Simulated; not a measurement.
# Formation energy and levels of the vacancy V_La in LaOF (R-3m)

Charge states of V_La in LaOF (R-3m), set against the band edges. Model: a cell of 36 host atoms with 1 La taken out.

Method: place-levels on PBEsol runs: charge-transition levels and formation energies with image-charge correction and potential alignment at the atomic sites.

**1. The starting structure**

The cell holds 35 atoms: 11 La, 12 O and 12 F. Cell: a = 8.026 Å, b = 12.040 Å, c = 7.079 Å, α = 73.5°, β = 73.5°, γ = 60.0°. It derives from LaOF (space group R-3m). Nearest the centre at fractional (0.371, 0.581, 0.775): O9 at 2.38 Å, O26 at 2.40 Å, O14 at 2.40 Å, O8 at 2.40 Å, F34 at 2.56 Å, F28 at 2.56 Å, F16 at 2.56 Å, F11 at 2.59 Å.

Screening for the image-charge correction: ε∞ = (3.78, 3.78, 3.47), ε0 = (15.02, 15.02, 13.46), computed on the host (DFPT, PBEsol).

The cell's shortest repeat is 7.1 Å.

**2. The runs of each charge state**

A transition level is the Fermi level at which two charge states cost the same, so each charge needs its own total energy, at its own relaxed structure.

Each atom starts 0.05 Å or so off its site in a random direction. Forces are taken at one point at (¼, ¼, ¼). The cell holds 3 electrons more than the neutral one, with a uniform background that keeps it neutral on the whole.

One of the inputs; charge, spin and start change from state to state.

Input file qm3.relax/input.yaml:

```yaml
crystal:
  lattice:
    - [-4.01323028, 6.95111876, 0.0]
    - [-12.03969085, 0.0, 0.0]
    - [-2.00661514, 1.15851979, 6.68937331]
  atoms:
    - { symbol: La, position: [0.12912111, 0.08608074, 0.22527337] }
    - { symbol: La, position: [0.37087889, 0.2472526, 0.77472663] }
    - { symbol: O, position: [0.1884472, 0.12563147, 0.86931681] }
    - { symbol: O, position: [0.3115528, 0.20770187, 0.13068319] }
    - { symbol: F, position: [0.06449263, 0.04299509, 0.6130442] }
    - { symbol: F, position: [0.43550737, 0.29033824, 0.3869558] }
    - { symbol: La, position: [0.12912111, 0.41941407, 0.22527337] }
    - { symbol: O, position: [0.1884472, 0.4589648, 0.86931681] }
    - { symbol: O, position: [0.3115528, 0.5410352, 0.13068319] }
    - { symbol: F, position: [0.06449263, 0.37632842, 0.6130442] }
    - { symbol: F, position: [0.43550737, 0.62367158, 0.3869558] }
    - { symbol: La, position: [0.12912111, 0.7527474, 0.22527337] }
    - { symbol: La, position: [0.37087889, 0.91391926, 0.77472663] }
    - { symbol: O, position: [0.1884472, 0.79229813, 0.86931681] }
    - { symbol: O, position: [0.3115528, 0.87436853, 0.13068319] }
    - { symbol: F, position: [0.06449263, 0.70966176, 0.6130442] }
    - { symbol: F, position: [0.43550737, 0.95700491, 0.3869558] }
    - { symbol: La, position: [0.62912111, 0.08608074, 0.22527337] }
    - { symbol: La, position: [0.87087889, 0.2472526, 0.77472663] }
    - { symbol: O, position: [0.6884472, 0.12563147, 0.86931681] }
    - { symbol: O, position: [0.8115528, 0.20770187, 0.13068319] }
    - { symbol: F, position: [0.56449263, 0.04299509, 0.6130442] }
    - { symbol: F, position: [0.93550737, 0.29033824, 0.3869558] }
    - { symbol: La, position: [0.62912111, 0.41941407, 0.22527337] }
    - { symbol: La, position: [0.87087889, 0.58058593, 0.77472663] }
    - { symbol: O, position: [0.6884472, 0.4589648, 0.86931681] }
    - { symbol: O, position: [0.8115528, 0.5410352, 0.13068319] }
    - { symbol: F, position: [0.56449263, 0.37632842, 0.6130442] }
    - { symbol: F, position: [0.93550737, 0.62367158, 0.3869558] }
    - { symbol: La, position: [0.62912111, 0.7527474, 0.22527337] }
    - { symbol: La, position: [0.87087889, 0.91391926, 0.77472663] }
    - { symbol: O, position: [0.6884472, 0.79229813, 0.86931681] }
    - { symbol: O, position: [0.8115528, 0.87436853, 0.13068319] }
    - { symbol: F, position: [0.56449263, 0.70966176, 0.6130442] }
    - { symbol: F, position: [0.93550737, 0.95700491, 0.3869558] }
  host:
    repeats: [2, 3, 1]
    atoms:
      - { symbol: La, position: [0.25824221, 0.25824221, 0.22527337] }
      - { symbol: La, position: [0.74175779, 0.74175779, 0.77472663] }
      - { symbol: O, position: [0.3768944, 0.3768944, 0.86931681] }
      - { symbol: O, position: [0.6231056, 0.6231056, 0.13068319] }
      - { symbol: F, position: [0.12898527, 0.12898527, 0.6130442] }
      - { symbol: F, position: [0.87101473, 0.87101473, 0.3869558] }
total_charge: -3
basis:
  ecutwfc: 420
  xc_grid: 2
hamiltonian:
  xc: pbesol
kpoints:
  mp_grid: { grid: [1, 1, 1], shift: [0.25, 0.25, 0.25] }
scf:
  occupations: { method: fixed }
  max_iter: 80
output:
  forces: true
  charged_corrections:
    epsilon: [3.78, 3.78, 3.47]
    static_epsilon: [15.02, 15.02, 13.46]
    defect_position: [0.370951, 0.580634, 0.774294]
relax:
  f_tol: 0.02
  max_steps: 80
  random_displacement: { amplitude: 0.05, seed: 7794 }
checkpoint:
  write: "../qm3.relax.run"
  compress: false
  write_wavefunctions: true
  write_every: 100000
```

Launch:

```bash
dft run input.yaml --threads 4 --pin off --max-ram 6594MiB --backend cpu --events-out ev --progress --plain --runs-dir out
```

The run of this state that the levels use, under PBEsol:

Input file qm3.point/input.yaml:

```yaml
crystal:
  checkpoint: "../qm3.relax.run"
  host: checkpoint
total_charge: -3
basis:
  ecutwfc: 420
  xc_grid: 2
hamiltonian:
  xc: pbesol
kpoints:
  mp_grid: { grid: [1, 1, 1], shift: [0.25, 0.25, 0.25] }
scf:
  occupations: { method: fermi_dirac, width: 0.01 }
  max_iter: 80
output:
  forces: true
  eigenvalues: true
  charged_corrections:
    epsilon: [3.78, 3.78, 3.47]
    static_epsilon: [15.02, 15.02, 13.46]
    defect_position: [0.370951, 0.580634, 0.774294]
  eigenstates: { localisation: true }
  populations: true
  band_densities: [{ bands: [v1, v1] }, { bands: [c1, c1] }]
  write_density: true
  write_potential: true
  volumetric_format: npy
  elf: true
checkpoint:
  read: "../qm3.relax.run"
  write: "../qm3.point.run"
  compress: false
  write_wavefunctions: false
  write_every: 100000
```

Relaxations under PBEsol at one point at (¼, ¼, ¼); times on 4 threads of Arm Neoverse V1, shared host:

```tsv
charge	moment (μB)	occupations	outcome	steps	largest displacement against the far atoms (Å)	time
−3	0	fixed	converged	6	0.31	34 s
−2	1	fixed	converged	15	0.30	4.5 min
−1	0	fixed	not converged	-	-	23 s
−1	0	fermi-dirac	converged	8	0.30	62 s
−1	2	fixed	converged	8	0.28	2.2 min
0	1	fixed	converged	11	0.28	3.6 min
0	3	fixed	converged	8	0.26	2.3 min
+1	0	fixed	not converged	1	-	38 s
+1	0	fermi-dirac	converged	10	0.32	87 s
+1	2	fixed	converged	8	0.23	2.6 min
```

Single points under PBEsol at one point at (¼, ¼, ¼); times on 4 threads of Arm Neoverse V1, shared host:

```tsv
charge	moment (μB)	occupations	outcome	time
−3	0	fermi-dirac	converged	7.7 s
−2	1	fermi-dirac	converged	29 s
−1	0	fermi-dirac	converged	6.9 s
−1	2	fermi-dirac	converged	18 s
0	1	fermi-dirac	converged	20 s
0	3	fermi-dirac	converged	20 s
+1	0	fermi-dirac	converged	5.3 s
+1	2	fermi-dirac	converged	17 s
```

Distances (Å) from the ideal centre to the nearest atoms after relaxation with PBEsol:

```tsv
charge	moment (μB)	1.	2.	3.	4.	5.	6.
−3	0	O 2.63	O 2.68	O 2.68	O 2.72	F 2.74	F 2.76
−2	1	O 2.55	O 2.67	O 2.70	O 2.70	F 2.75	F 2.76
−1	0	O 2.57	O 2.64	O 2.68	O 2.69	F 2.77	F 2.78
−1	2	O 2.44	O 2.61	O 2.65	O 2.68	F 2.76	F 2.78
0	1	O 2.43	O 2.54	O 2.62	O 2.68	F 2.77	F 2.77
0	3	O 2.42	O 2.62	O 2.63	O 2.64	F 2.76	F 2.77
+1	0	O 2.50	O 2.67	O 2.68	O 2.72	F 2.76	F 2.76
+1	2	O 2.35	O 2.56	O 2.58	O 2.59	F 2.77	F 2.78
```

**3. Placing the levels, PBEsol**

A charged cell interacts with its images and the background, and its potential has another zero than the host's. place-levels removes the first by a point-charge model, screened by the static dielectric constant since the ions have relaxed around the charge, and the second by comparing potentials at atoms far from the defect.

The host is a run of the defect-free crystal in the same cutoffs, grids and k-points, so that basis and sampling errors cancel in part in the differences. The host is run in a cell of 6 atoms on a matching mesh. Its band edges are searched through the zone by a band path, so the gap is smaller than, or equal to, that on the mesh. Chemical potentials are energies per atom of La (dhcp), run with the same functional and cutoff.

Input file levels.point.yaml:

```yaml
host:
  run: host.point.run
states: [qm3.point.run, qm2_M1.point.run, qm1.point.run, qm1_M2.point.run, q0_M1.point.run, q0_M3.point.run, qp1.point.run, qp1_M2.point.run]
geometry_from:
  qm3.point.run: qm3.relax.run
  qm2_M1.point.run: qm2_M1.relax.run
  qm1.point.run: qm1.relax_smeared.run
  qm1_M2.point.run: qm1_M2.relax.run
  q0_M1.point.run: q0_M1.relax.run
  q0_M3.point.run: q0_M3.relax.run
  qp1.point.run: qp1.relax_smeared.run
  qp1_M2.point.run: qp1_M2.relax.run
  host.point.run: host.relax.run
chemical_potentials:
  La:
    energy: -6161.276904
    dataset: "<sha256 of the dataset>"
```

Launch:

```bash
dft place-levels levels.point.yaml -- --threads 4 --pin off --max-ram 6594MiB
```

Numbers of over 12 decimals in the logs are rounded to 6 here.

The log of the run:

```text
[... repeated set-up lines and file paths are left out, and long positions are rounded to six places ...]
(+1/0) 0.000 eV above the valence edge (-0.326 eV without the band-filling correction), 4.215 eV under the conduction edge; not on the lower envelope
(0/-1) 0.037 eV beneath the valence edge (-0.047 eV without the band-filling correction), in the valence band; not on the lower envelope
(-1/-2) 0.253 eV above the valence edge, 3.962 eV under the conduction edge
(-2/-3) 0.457 eV above the valence edge, 3.758 eV under the conduction edge
(+1/-1) 0.018 eV beneath the valence edge (-0.186 eV without the band-filling correction), in the valence band: charges between them are lowest nowhere
formation energy of charge +1: +14.185 eV with the Fermi level at the valence edge
formation energy of charge 0: +14.185 eV with the Fermi level at the valence edge
formation energy of charge -1: +14.149 eV with the Fermi level at the valence edge
formation energy of charge -2: +14.402 eV with the Fermi level at the valence edge
formation energy of charge -3: +14.859 eV with the Fermi level at the valence edge
  edges by pbesol, gap 4.215 eV; the host is sampled to repeats of 9.07 Å
  the defect's cells are sampled to repeats of 9.07 Å, like sampling
  charge +1: -84178.9683 eV with its correction of -1.058 eV, at epsilon [15.02, 15.02, 13.46], aligned at sites: -1.2238 eV, mean over 27 atomic sites at or beyond 3.54 Å from the host's site at [0.3709, 0.5806, 0.7747] by the defect at [0.3710, 0.5806, [...]
  charge 0: +0.000 eV for its dipole among its images, +0.000 omitted
  charge -1: -84162.3875 eV with its correction of +1.176 eV, at epsilon [15.02, 15.02, 13.46], aligned at sites: -1.0100 eV, mean over 27 atomic sites at or beyond 3.54 Å from the host's site at [0.3709, 0.5806, 0.7747] by the defect at [0.3710, 0.5806, [...]
  charge -2: -84153.6576 eV with its correction of +2.487 eV, at epsilon [15.02, 15.02, 13.46], aligned at sites: -0.9113 eV, mean over 27 atomic sites at or beyond 3.54 Å from the host's site at [0.3709, 0.5806, 0.7747] by the defect at [0.3710, 0.5806, [...]
  states[1] (qm2_M1.point.run): levels filled in part (TS 0.004 eV): its energy is of no whole electron's
  charge -3: -84144.7237 eV with its correction of +3.948 eV, at epsilon [15.02, 15.02, 13.46], aligned at sites: -0.8179 eV, mean over 27 atomic sites at or beyond 3.54 Å from the host's site at [0.3709, 0.5806, 0.7747] by the defect at [0.3710, 0.5806, [...]
  charge +1: states[6] (qp1.point.run) stands 0.325 eV higher, with a moment of 0.00 μB against 2.00
  states[6] (qp1.point.run): levels filled in part (TS 0.022 eV): its energy is of no whole electron's
  charge 0: states[4] (q0_M1.point.run) stands 0.069 eV higher, with a moment of 1.00 μB against 3.00
  charge -1: states[2] (qm1.point.run) stands 0.209 eV higher, with a moment of 0.00 μB against 2.00
  states[2] (qm1.point.run): levels filled in part (TS 0.016 eV): its energy is of no whole electron's
  of states[7] (qp1_M2.point.run): how wide its charge is, is not read beside other atoms or cores, and a band state would take no correction. [...]
  of states[5] (q0_M3.point.run): a band-filling correction moves a carrier to the host's band edge, which changes its energy by -0.011 eV; [...]
  of states[3] (qm1_M2.point.run): how wide its charge is, is not read beside other atoms or cores, and a band state would take no correction. [...]
  of states[1] (qm2_M1.point.run): how wide its charge is, is not read beside other atoms or cores, and a band state would take no correction. [...]
  of states[0] (qm3.point.run): how wide its charge is, is not read beside other atoms or cores, and a band state would take no correction. [...]
  of states[6] (qp1.point.run): how wide its charge is, is not read beside other atoms or cores, and a band state would take no correction. [...]
  of states[4] (q0_M1.point.run): 4 of its atoms bear a moment where their sites in the host bear none, a quarter or more of an element's: the host was run without spin, so run it with spin
  of states[2] (qm1.point.run): how wide its charge is, is not read beside other atoms or cores, and a band state would take no correction. [...]
```

The job ended after 0.39 s (4 threads of Arm Neoverse V1, shared host).

Levels between the charges placed, in eV above the valence top:

```tsv
	gap (eV)	(+1/0)	(0/−1)	(−1/−2)	(−2/−3)
PBEsol	4.21	0.00	-0.04	0.25	0.46
```

Corrections by state:

```tsv
charge	moment (μB)	image terms and alignment (eV)	band filling (eV)	ε used	over the lowest of its charge, as the program ranks them, band filling apart (eV)
+1	2.0	-1.058	-0.336	principal values (13.46, 15.02, 15.02)	0.000
0	3.0	0.000	-0.011	-	0.000
−1	2.0	1.176	-	principal values (13.46, 15.02, 15.02)	0.000
−2	1.0	2.487	-	principal values (13.46, 15.02, 15.02)	0.000
−3	0.0	3.948	-	principal values (13.46, 15.02, 15.02)	0.000
+1	0.0	-1.112	-	principal values (13.46, 15.02, 15.02)	0.325
0	1.0	0.000	-	-	0.069
−1	0.0	1.224	-	principal values (13.46, 15.02, 15.02)	0.209
```

From the program's caveats on the states, each cut to its opening words:

- charge +1 (2 μB), −1 (2 μB), −2 (1 μB), −3, +1, −1: how wide its charge is, is not read beside other atoms or cores, and a band state would take no correction
- charge +1 (2 μB): a band-filling correction moves a carrier to the host's band edge, which changes its energy by -0.336 eV
- charge +1 (2 μB), 0 (3 μB), 0 (1 μB): 4 of its atoms bear a moment where their sites in the host bear none, a quarter or more of an element's: the host was run without spin, so run it with spin
- charge +1 (2 μB), −1 (2 μB): flagged: stability check not made
- charge 0 (3 μB): a band-filling correction moves a carrier to the host's band edge, which changes its energy by -0.011 eV
- charge 0 (3 μB): its displacements don't fall off away from the defect: farther atoms stand 0.044 Å off the host's places
- charge −1 (2 μB), +1: its displacements don't fall off away from the defect: farther atoms stand 0.055 Å off the host's places
- charge −2 (1 μB): its displacements don't fall off away from the defect: farther atoms stand 0.066 Å off the host's places
- charge −3: its alignment with the host at atomic sites is doubtful: the mean over the far sites moves by -0.0524 eV from their farther parts to their nearer, more than [...]
- charge −3: its displacements don't fall off away from the defect: farther atoms stand 0.071 Å off the host's places
- charge +1: its alignment with the host at atomic sites is doubtful: the mean over the far sites moves by +0.0918 eV from their farther parts to their nearer, more than [...]
- charge −1: its displacements don't fall off away from the defect: farther atoms stand 0.065 Å off the host's places

Chemical potentials of the elements' reference phases, run alike. Formation energies (elemental references), with the Fermi level at the valence top and at the conduction bottom (gap 4.21 eV):

```tsv
charge	at valence top (eV)	at conduction bottom (eV)	correction included (eV)
+1	14.19	18.40	-1.39
0	14.19	14.19	-0.01
−1	14.15	9.93	1.18
−2	14.40	5.97	2.49
−3	14.86	2.21	3.95
```

```
Fermi level (eV)  lowest formation energy (eV)
            0.00                         14.15
            0.38                         13.64
            0.77                         12.56
            1.15                         11.41
            1.53                         10.26
            1.91                          9.12
            2.30                          7.96
            2.68                          6.81
            3.07                          5.66
            3.45                          4.51
            3.83                          3.36
            4.21                          2.21
```

Transition levels lie at 0.25 eV (−1/−2) and 0.46 eV (−2/−3) above the valence top.

**4. Another choice**

In this try the input is made faulty on purpose, to show what that does.

A choice is tested by changing it alone.

levels.try0.yaml is levels.point.yaml with these lines changed:

```diff
+epsilon: [3.78, 3.78, 3.47]
+static_epsilon: [3.78, 3.78, 3.47]
```

Launch:

```bash
dft place-levels levels.try0.yaml -- --threads 4 --pin off --max-ram 6594MiB
```

The log of the run:

```text
[...]
(0/-1) 0.279 eV above the valence edge, 3.936 eV under the conduction edge
(-1/-2) 1.232 eV above the valence edge, 2.982 eV under the conduction edge
(-2/-3) 2.092 eV above the valence edge, 2.122 eV under the conduction edge
formation energy of charge +1: +14.204 eV with the Fermi level at the valence edge
formation energy of charge 0: +14.196 eV with the Fermi level at the valence edge
formation energy of charge -1: +14.475 eV with the Fermi level at the valence edge
formation energy of charge -2: +15.707 eV with the Fermi level at the valence edge
formation energy of charge -3: +17.799 eV with the Fermi level at the valence edge
  edges by pbesol, gap 4.215 eV; the host is sampled to repeats of 9.07 Å
[... the lines on each state left out ...]
```

Wall time 0.39 s (4 threads of Arm Neoverse V1, shared host).

The change: the electronic dielectric constant for relaxed ions.

Levels in eV above the valence top; the changed ones are not the defect's:

```tsv
	gap (eV)	(+1/0)	(0/−1)	(−1/−2)	(−2/−3)
changed	4.21	-0.01	0.28	1.23	2.09
as set up	4.21	0.00	-0.04	0.25	0.46
```

The largest shift is 1.64 eV, band-filling terms included.

**5. Summary of results**

- gap of the host: 4.21 eV (PBEsol)
- level (plus 1/0): 0.00 eV above the valence top, not a change between lowest states (-0.33 eV above the valence top without the band-filling term)
- level (0/minus 1): 0.04 eV below the valence top, not a change between lowest states (-0.05 eV above the valence top without the band-filling term)
- level (minus 1/minus 2): 0.25 eV above the valence top
- level (minus 2/minus 3): 0.46 eV above the valence top
- lowest of the charges placed, just above the valence top (0.02 eV): −1
- lowest of the charges placed, just below the conduction bottom (0.02 eV): −3
- lowest formation energy at mid-gap of the charges run, elemental references: 8.54 eV

What this shows: Of the charges placed (−3, −2, −1, 0 and +1), the lowest changes at 0.25 eV (−1/−2) and 0.46 eV (−2/−3) above the valence top, in a gap of 4.21 eV. (−1/−2) and (−2/−3) lie nearer to a band edge than the share of the finite-size correction in them (1.31 and 1.46 eV), and that correction holds for a localised charge alone. Charges below −3 were not placed, so these runs say nothing of levels that involve them. States placed: +1 at 2 μB and 0 μB; 0 at 3 μB and 1 μB; −1 at 2 μB and 0 μB; −2 at 1 μB; −3 at 0 μB. Other spin states or structures, where not listed, weren't placed. The program finds carriers beyond a band edge of the host and adds a band-filling term at charge 0 (-0.01 eV) and +1 (-0.34 eV); steps to such a charge show no bound level, and a defect level inside a band would be read the same way. Corrections reach 3.9 eV, so the cell is small for these charges and their levels are rough. Levels were also placed, and are left out here, under r2SCAN at 1x1x1 shifted 0.25 0.25 0.25, since its corrections are too large to trust. The program doubts the alignment of potentials for at least one state, a sign that the cell is small. Limits: one k-point off the zone centre stands for the whole zone; the images are only 7.1 Å apart; PBEsol makes the gap too small and tends to spread out bound carriers; where a gas molecule sets a chemical potential or the host's formation energy, its binding is uncorrected; spin–orbit coupling, which can matter with heavy atoms, is left out.

[Logs are printed without paths, hosts, clocks, repeated set-up lines and the standing remarks that a program may print on its own settings, such as how far it seeks lower states.]

[Hosts, paths, dates, database ids (printed as entryN), source tags and the programs' standing remarks are cut or masked in the printed files.]

[Where a table of states has a column of steps, it counts the stored structures, which are thinned; the runs took as many ionic steps or more.]

[A defect's name tells the site on which it was built; relaxed atoms can leave that site.]

[For some hosts the program warned that the k-mesh of the response run may be too coarse for force constants and the static dielectric constant; such warnings are not shown here.]
